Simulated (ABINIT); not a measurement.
# Dielectric function and optical constants of BaF2 (Frankdicksonite)

Wanted: where BaF2 (Frankdicksonite) starts to absorb, how strongly, and its refractive index.

Program: ABINIT 10.8.3. Level of theory: DFT, LDA, plane waves with norm-conserving potentials (PseudoDojo 0.4.1), scalar-relativistic, independent-particle linear optical response without local fields. Results are calculated unless marked as measured.

### Step 1. Starting point

Symmetry: Fm-3m, No. 225, cubic system. The conventional cell has a = 6.200 Å, b = 6.200 Å, c = 6.200 Å, α = 90.00°, β = 90.00°, γ = 90.00°. Nearest to Ba lie 8 F at 2.68 Å. Nearest to F lie 4 Ba at 2.68 Å. Farther neighbours and most contacts between anions are not listed.

### Step 2. Ground state, bands and velocity matrix elements

First the ground state: is it a metal or has it a gap?

This step: DFT, LDA, plane waves with norm-conserving potentials (PseudoDojo 0.4.1), scalar-relativistic, ground state, bands at fixed density and velocity matrix elements (ABINIT 10.8.3).

The input, run.abi:

```
# ground state, bands on a dense mesh, and the derivatives d/dk of the wave functions
ndtset 3

ngkpt1 6 6 6
shiftk1 0.0 0.0 0.0
tolvrs1 1.0d-12
nband1 16
prtden1 1

iscf2 -2
getden2 1
ngkpt2 9 9 9
shiftk2 0.0 0.0 0.0
kptopt2 1
nband2 34
nbdbuf2 4
tolwfr2 1.0d-14

optdriver3 8
wfk_task3 "wfk_ddk"
prtevk3 1
getwfk3 2
getden3 1
iscf3 -2
ngkpt3 9 9 9
shiftk3 0.0 0.0 0.0
kptopt3 1
nband3 34

nshiftk 1
occopt 3
tsmear 0.001837
ecut 45.0
nstep 80
iomode 3
chksymbreak 0
chkprim 0
chksymtnons 0
acell 3*1.0 Angstrom
rprim
  0.000000000000 3.100050000000 3.100050000000
  3.100050000000 0.000000000000 3.100050000000
  3.100050000000 3.100050000000 0.000000000000
natom 3
ntypat 2
znucl 56 9
typat 1 2 2
xred
  0.000000000000 0.000000000000 0.000000000000
  0.750000000000 0.750000000000 0.750000000000
  0.250000000000 0.250000000000 0.250000000000
pseudos "Ba.upf, F.upf"
```

The run is started by

```
$ mpirun -n 4 abinit run.abi
```

Numbers of over 12 decimals in the logs are rounded to 6 here.

Log:

```text
DATASET    1 : space group Fm -3 m (#225); Bravais cF (face-center cubic)
 DATASET    2 : space group Fm -3 m (#225); Bravais cF (face-center cubic)
 DATASET    3 : space group Fm -3 m (#225); Bravais cF (face-center cubic)
            ngfft          54      54      54
                         0.11111    0.11111    0.05556    0.02778    0.11111    0.05556
                         0.01389    0.11111    0.11111    0.05556
                         0.03292    0.03292    0.03292    0.03292    0.03292    0.03292
                         0.01646    0.00823    0.03292    0.03292    0.03292    0.03292
                         0.01646    0.00823    0.03292    0.03292    0.01646    0.00823
                         0.01646    0.03292    0.06584    0.06584    0.03292    0.06584
                         0.06584    0.03292    0.03292    0.03292    0.03292
                         0.03292    0.03292    0.03292    0.03292    0.03292    0.03292
                         0.01646    0.00823    0.03292    0.03292    0.03292    0.03292
                         0.01646    0.00823    0.03292    0.03292    0.01646    0.00823
                         0.01646    0.03292    0.06584    0.06584    0.03292    0.06584
                         0.06584    0.03292    0.03292    0.03292    0.03292
== DATASET  1 ==================================================================
 Real(R)+Recip(G) space primitive vectors, cartesian coordinates (Bohr,Bohr^-1):
 R(1)=  0.0000000  5.8582455  5.8582455  G(1)= -0.0853498  0.0853498  0.0853498
 R(2)=  5.8582455  0.0000000  5.8582455  G(2)=  0.0853498 -0.0853498  0.0853498
 R(3)=  5.8582455  5.8582455  0.0000000  G(3)=  0.0853498  0.0853498 -0.0853498
 Unit cell volume ucvol=  4.0209872E+02 bohr^3
 Angles (23,13,12)=  6.00000000E+01  6.00000000E+01  6.00000000E+01 degrees
 getcut: wavevector=  0.0000  0.0000  0.0000  ngfft=  54  54  54
     iter   Etot(hartree)      deltaE(h)  residm     vres2
 ETOT  1  -77.386299610947    -7.739E+01 1.105E-01 7.267E+02
 ETOT  2  -77.415185494136    -2.889E-02 4.709E-03 8.268E+02
 ETOT  3  -77.578202883484    -1.630E-01 2.676E-03 2.931E+01
 ETOT  4  -77.582166087633    -3.963E-03 1.484E-03 2.791E-01
 ETOT  5  -77.582192651621    -2.656E-05 6.838E-05 5.370E-03
 ETOT  6  -77.582192833360    -1.817E-07 1.719E-04 1.927E-03
 ETOT  7  -77.582192931194    -9.783E-08 2.277E-05 1.201E-04
 ETOT  8  -77.582192941059    -9.865E-09 1.699E-05 5.318E-08
 ETOT  9  -77.582192941054     5.002E-12 1.068E-05 2.646E-08
 ETOT 10  -77.582192941058    -4.434E-12 6.660E-06 1.290E-11
 ETOT 11  -77.582192941057     1.620E-12 5.041E-06 8.030E-14
 At SCF step   11       vres2   =  8.03E-14 < tolvrs=  1.00E-12 =>converged.
 Cartesian components of stress tensor (hartree/bohr^3)
  sigma(1 1)=  1.41052239E-04  sigma(3 2)=  0.00000000E+00
  sigma(2 2)=  1.41052239E-04  sigma(3 1)=  0.00000000E+00
  sigma(3 3)=  1.41052239E-04  sigma(2 1)=  0.00000000E+00
 Mean square residual over all n,k,spin=   20.108E-09; max=  50.408E-07
 Fermi (or HOMO) energy (hartree) =   0.16103   Average Vxc (hartree)=  -0.34980
 Eigenvalues (hartree) for nkpt=  16  k points:
 kpt#   1, nband= 16, wtk=  0.00463, kpt=  0.0000  0.0000  0.0000 (reduced coord)
  -0.83052   -0.66494   -0.66408   -0.27156   -0.27156   -0.27156   -0.04291   -0.04291
  -0.04291    0.00992    0.00992    0.00992    0.24971    0.34960    0.34960    0.43122
   2.00000    2.00000    2.00000    2.00000    2.00000    2.00000    2.00000    2.00000
   2.00000    2.00000    2.00000    2.00000    0.00000    0.00000    0.00000    0.00000
kinetic             :  3.87871187800253E+01
hartree             :  2.07864519527269E+01
xc                  : -1.75225692674545E+01
Ewald energy        : -5.28801067633084E+01
psp_core            :  2.13937472149327E+00
local_psp           : -6.69925844045050E+01
non_local_psp       : -1.89987796003431E+00
internal            : -7.75821929410567E+01
'-kT*entropy'       :  1.87942934344109E-15
total_energy        : -7.75821929410567E+01
total_energy_eV     : -2.11111901792932E+03
 Cartesian components of stress tensor (hartree/bohr^3)
  sigma(1 1)=  1.41052239E-04  sigma(3 2)=  0.00000000E+00
  sigma(2 2)=  1.41052239E-04  sigma(3 1)=  0.00000000E+00
  sigma(3 3)=  1.41052239E-04  sigma(2 1)=  0.00000000E+00
-Cartesian components of stress tensor (GPa)         [Pressure= -4.1499E+00 GPa]
== DATASET  2 ==================================================================
 Real(R)+Recip(G) space primitive vectors, cartesian coordinates (Bohr,Bohr^-1):
 R(1)=  0.0000000  5.8582455  5.8582455  G(1)= -0.0853498  0.0853498  0.0853498
 R(2)=  5.8582455  0.0000000  5.8582455  G(2)=  0.0853498 -0.0853498  0.0853498
 R(3)=  5.8582455  5.8582455  0.0000000  G(3)=  0.0853498  0.0853498 -0.0853498
 Unit cell volume ucvol=  4.0209872E+02 bohr^3
 Angles (23,13,12)=  6.00000000E+01  6.00000000E+01  6.00000000E+01 degrees
 getcut: wavevector=  0.0000  0.0000  0.0000  ngfft=  54  54  54
 Mean square residual over all n,k,spin=   42.514E-16; max=  99.936E-16
 Eigenvalues (hartree) for nkpt=  35  k points:
 kpt#   1, nband= 34, wtk=  0.00137, kpt=  0.0000  0.0000  0.0000 (reduced coord)
  -0.83052   -0.66494   -0.66408   -0.27156   -0.27156   -0.27156   -0.04291   -0.04291
  -0.04291    0.00992    0.00992    0.00992    0.24971    0.34960    0.34960    0.43122
   0.43122    0.43122    0.56072    0.56072    0.56072    0.73735    0.83155    0.87964
   0.87964    0.87964    0.89929    0.89929    0.90972    0.90972    0.90972    0.92755
== DATASET  3 ==================================================================
            ngfft          54      54      54
                         0.11111    0.11111    0.05556    0.02778    0.11111    0.05556
                         0.01389    0.11111    0.11111    0.05556
                         0.03292    0.03292    0.03292    0.03292    0.03292    0.03292
                         0.01646    0.00823    0.03292    0.03292    0.03292    0.03292
                         0.01646    0.00823    0.03292    0.03292    0.01646    0.00823
                         0.01646    0.03292    0.06584    0.06584    0.03292    0.06584
                         0.06584    0.03292    0.03292    0.03292    0.03292
                         0.03292    0.03292    0.03292    0.03292    0.03292    0.03292
                         0.01646    0.00823    0.03292    0.03292    0.03292    0.03292
                         0.01646    0.00823    0.03292    0.03292    0.01646    0.00823
                         0.01646    0.03292    0.06584    0.06584    0.03292    0.06584
                         0.06584    0.03292    0.03292    0.03292    0.03292
[shortened to cell, iterations, levels, energies and stress; the echo of variables, forces, comments, warnings and credits are left out]
```

Elapsed: 55 s, on 4 MPI ranks of Arm Neoverse V2, shared host; peak memory 0.13 GiB.

This step gave:

```
total energy           : -77.58 Ha
gap on the k-mesh      : 6.430 eV
direct gap on the mesh : 6.525 eV
```

There is a gap, 6.43 eV on this mesh (points off the mesh can give less), so no carriers' term is needed.

### Step 3. Optical response

The spectrum is a sum over vertical transitions between filled and empty bands at the fixed density, so many empty bands are needed.

This step: DFT, LDA, plane waves with norm-conserving potentials (PseudoDojo 0.4.1), scalar-relativistic, independent-particle linear optical response without local fields (ABINIT 10.8.3).

The input, optic.abi:

```
&FILES
 ddkfile_1 = 'runo_DS3_1_EVK.nc',
 ddkfile_2 = 'runo_DS3_2_EVK.nc',
 ddkfile_3 = 'runo_DS3_3_EVK.nc',
 wfkfile = 'runo_DS2_WFK.nc'
/
&PARAMETERS
 broadening = 0.001470,
 domega = 0.0014700,
 maxomega = 0.58799,
 scissor = 0.0,
 tolerance = 0.002,
 nband_sum = 30
/
&COMPUTATIONS
 num_lin_comp = 1,
 lin_comp = 11,
 num_nonlin_comp = 0,
 num_linel_comp = 0,
 num_nonlin2_comp = 0
/
```

The run is started by

```
$ optic optic.abi
```

Log:

```text

 OPTIC has originally been developed by
 S. Sharma, J. K. Dewhurst and C. Ambrosch-Draxl, Phys. Rev. B 67, 165332 (2003), and
 S. Sharma and C. Ambrosch-Draxl, Physica Scripta T 109 (2004).

 rprimd(bohr)      =   0.00000   5.85825   5.85825
                       5.85825   0.00000   5.85825
                       5.85825   5.85825   0.00000
 natom             =       3
 nkpt,mband        =      35      34
 ecut              =  45.00000 Ha
 newocc: new Fermi energy is       0.146709 , with nelect=     24.000000, Number of bisection calls: 1
 Fermi level: 3.9921  (eV)

 fermie            =   0.14671 Ha   3.99215 eV
 Scissor shift     =   0.00000 Ha
 Tolerance on closeness to singularities     =   0.00200 Ha
 Smearing factor      =   0.00147 Ha
 Will use the antiresonant approximation (meaning that the antiresonant terms are neglected)
 Will not perform the bands decomposition
 linear coeffs to be calculated :
 11
 non-linear coeffs to be calculated :

 electronic part of electro-optic coeffs to be calculated :

 non-linear coeffs (V2) to be calculated :

 linear optic matrix elements will be printed :0
 optic : Call pmat2cart
 No scissor shift to be applied. Returning to main optic routine.
 optic : Call linopt
  linopt            1           1
 calculated the component:           1           1   of dielectric function
  with broadening:         (0.000000,1.46999999999999995E-003)
 and scissors shift:   0.000000
 energy window:   48.736314      eV   1.791027      Ha
 optic : Call nlinopt
 optic : Call linelop
 optic : Call nonlinopt

================================================================================

 Calculation completed.
-
program: optic
version: 10.8.3
start_datetime:
end_datetime:
overall_cpu_time:           0.1
overall_wall_time:           0.1
mpi_procs: 1
omp_threads: 1
...
```

Run time: 0.6 s. Hardware: 1 thread; peak memory 0.05 GiB.

Numbers from this step:

```
electronic dielectric constant ε∞, mean over x, y and z (by symmetry where fewer were run) : 2.484
centre of weight of the strongest loss peak in the window                                  : 12.67 eV
```

The Im ε, E ∥ x has structure finer than the step of the table below, so its rows give means over 0.5 eV, whole bins alone (the curve runs from 0.0400 to 15.9 eV). Peaks (eV: height): 8.68: 2.14, 9.48: 4.98, 9.72: 5.19, 10.24: 4.67, 11.80: 3.77, 15.24: 2.39, 15.84: 2.42.

Sum at mesh points, not converged in k; values under the direct gap are tails of Lorentzian lines. Im ε, E ∥ x against photon energy; means over each step:

photon energy (eV), Im ε, E ∥ x and a bar:
```
      0.5       0.00 
      1.0       0.00 
      1.5       0.00 
      2.0       0.00 
      2.5       0.00 
      3.0       0.00 
      3.5       0.00 
      4.0       0.00 
      4.5       0.01 
      5.0       0.01 
      5.5       0.01 
      6.0       0.02 
      6.5       0.08 #
      7.0       0.38 ###
      7.5       0.72 #####
      8.0       1.10 ########
      8.5       1.27 #########
      9.0       1.57 ###########
      9.5       4.13 ##############################
     10.0       3.74 ###########################
     10.5       3.40 #########################
     11.0       2.22 ################
     11.5       1.52 ###########
     12.0       2.59 ###################
     12.5       1.40 ##########
     13.0       0.57 ####
     13.5       0.51 ####
     14.0       1.25 #########
     14.5       0.98 #######
     15.0       1.41 ##########
     15.5       1.98 ##############
```

The reflectivity at normal incidence, E ∥ x has structure finer than the step of the table below, so its rows give means over 0.5 eV, whole bins alone (the curve runs from 0.0400 to 15.9 eV). Peaks (eV: height): 8.68: 15.5, 9.48: 23.9, 9.72: 24.4, 10.28: 23.9, 10.92: 19.9, 11.16: 16.9, 11.92: 22.1.

Sum at mesh points, not converged in k. Table of reflectivity at normal incidence, E ∥ x by photon energy; means over each step:

| photon energy (eV) | reflectivity at normal incidence, E ∥ x (%) |
| --- | --- |
| 0.5 | 5.01 |
| 1.0 | 5.05 |
| 1.5 | 5.10 |
| 2.0 | 5.19 |
| 2.5 | 5.30 |
| 3.0 | 5.45 |
| 3.5 | 5.63 |
| 4.0 | 5.86 |
| 4.5 | 6.16 |
| 5.0 | 6.53 |
| 5.5 | 7.03 |
| 6.0 | 7.74 |
| 6.5 | 9.00 |
| 7.0 | 9.87 |
| 7.5 | 10.9 |
| 8.0 | 11.5 |
| 8.5 | 13.0 |
| 9.0 | 14.4 |
| 9.5 | 21.7 |
| 10.0 | 19.5 |
| 10.5 | 20.4 |
| 11.0 | 15.8 |
| 11.5 | 7.96 |
| 12.0 | 17.5 |
| 12.5 | 12.0 |
| 13.0 | 2.85 |
| 13.5 | 3.08 |
| 14.0 | 6.76 |
| 14.5 | 5.37 |
| 15.0 | 8.49 |
| 15.5 | 10.4 |

The loss function −Im 1/ε at q → 0, E ∥ x has structure finer than the step of the table below, so its rows give means over 0.5 eV, whole bins alone (the curve runs from 0.0400 to 15.9 eV). Peaks (eV: height): 11.24: 0.736, 12.36: 0.709, 12.72: 0.877, 14.16: 0.319.

Sum at mesh points, not converged in k; values under the direct gap are tails of Lorentzian lines. Table of loss function −Im 1/ε at q → 0, E ∥ x by energy loss; means over each step:

energy loss (eV), loss function −Im 1/ε at q → 0, E ∥ x and a bar:
```
      0.5      0.000 
      1.0      0.000 
      1.5      0.000 
      2.0      0.000 
      2.5      0.000 
      3.0      0.000 
      3.5      0.001 
      4.0      0.001 
      4.5      0.001 
      5.0      0.001 
      5.5      0.001 
      6.0      0.002 
      6.5      0.006 
      7.0      0.029 #
      7.5      0.048 ##
      8.0      0.071 ###
      8.5      0.066 ###
      9.0      0.072 ###
      9.5      0.114 #####
     10.0      0.204 #########
     10.5      0.280 #############
     11.0      0.434 ###################
     11.5      0.298 #############
     12.0      0.376 #################
     12.5      0.668 ##############################
     13.0      0.514 #######################
     13.5      0.136 ######
     14.0      0.223 ##########
     14.5      0.196 #########
     15.0      0.163 #######
     15.5      0.246 ###########
```

At chosen wavelengths:

| wavelength (nm) | n | k | R (%) | 1/α |
| --- | --- | --- | --- | --- |
| 1550 | 1.58 | 0.000 | 5.0 | 569 µm |
| 633 | 1.59 | 0.001 | 5.2 | 89 µm |
| 532 | 1.60 | 0.001 | 5.3 | 61 µm |
| 450 | 1.60 | 0.001 | 5.4 | 42 µm |
| 405 | 1.61 | 0.001 | 5.5 | 33 µm |
| 308 | 1.64 | 0.002 | 5.9 | 16 µm |
| 248 | 1.69 | 0.002 | 6.5 | 8.2 µm |

Below the direct gap, k and the depth come from the tails of the Lorentzian lines, not from transitions.

### Step 4. Outcome

```yaml
electronic_dielectric_constant_eps_infinity_mean_over_x_y_and_z_by_symmetry_where_fewer_were_run_independent_particles: 2.48
centre_of_weight_of_the_strongest_loss_peak_in_the_window_first_axis: 12.7 eV
```

What this shows: At this level (LDA, independent particles) BaF2 has ε∞ = 2.48 and n = 1.58 at 1550 nm. On the mesh the gap is 6.43 eV and the least direct gap 6.53 eV, so on this mesh the band edges lie at different points. Excitons and phonon-assisted transitions are missing, and so are local fields; LDA gaps are as a rule too small, which pulls the onset down and ε∞ up. Spin-orbit coupling is left out although heavy atoms are present. The sum runs over mesh points 0.20 Å⁻¹ apart with no interpolation, so peaks are partly noise of the mesh and static values carry its error.

[Logs are printed without paths, hosts, clocks, repeated set-up lines and the standing remarks that a program may print on its own settings, such as how far it seeks lower states.]

[Hosts, paths, dates, database ids (printed as entryN), source tags and the programs' standing remarks are cut or masked in the printed files.]
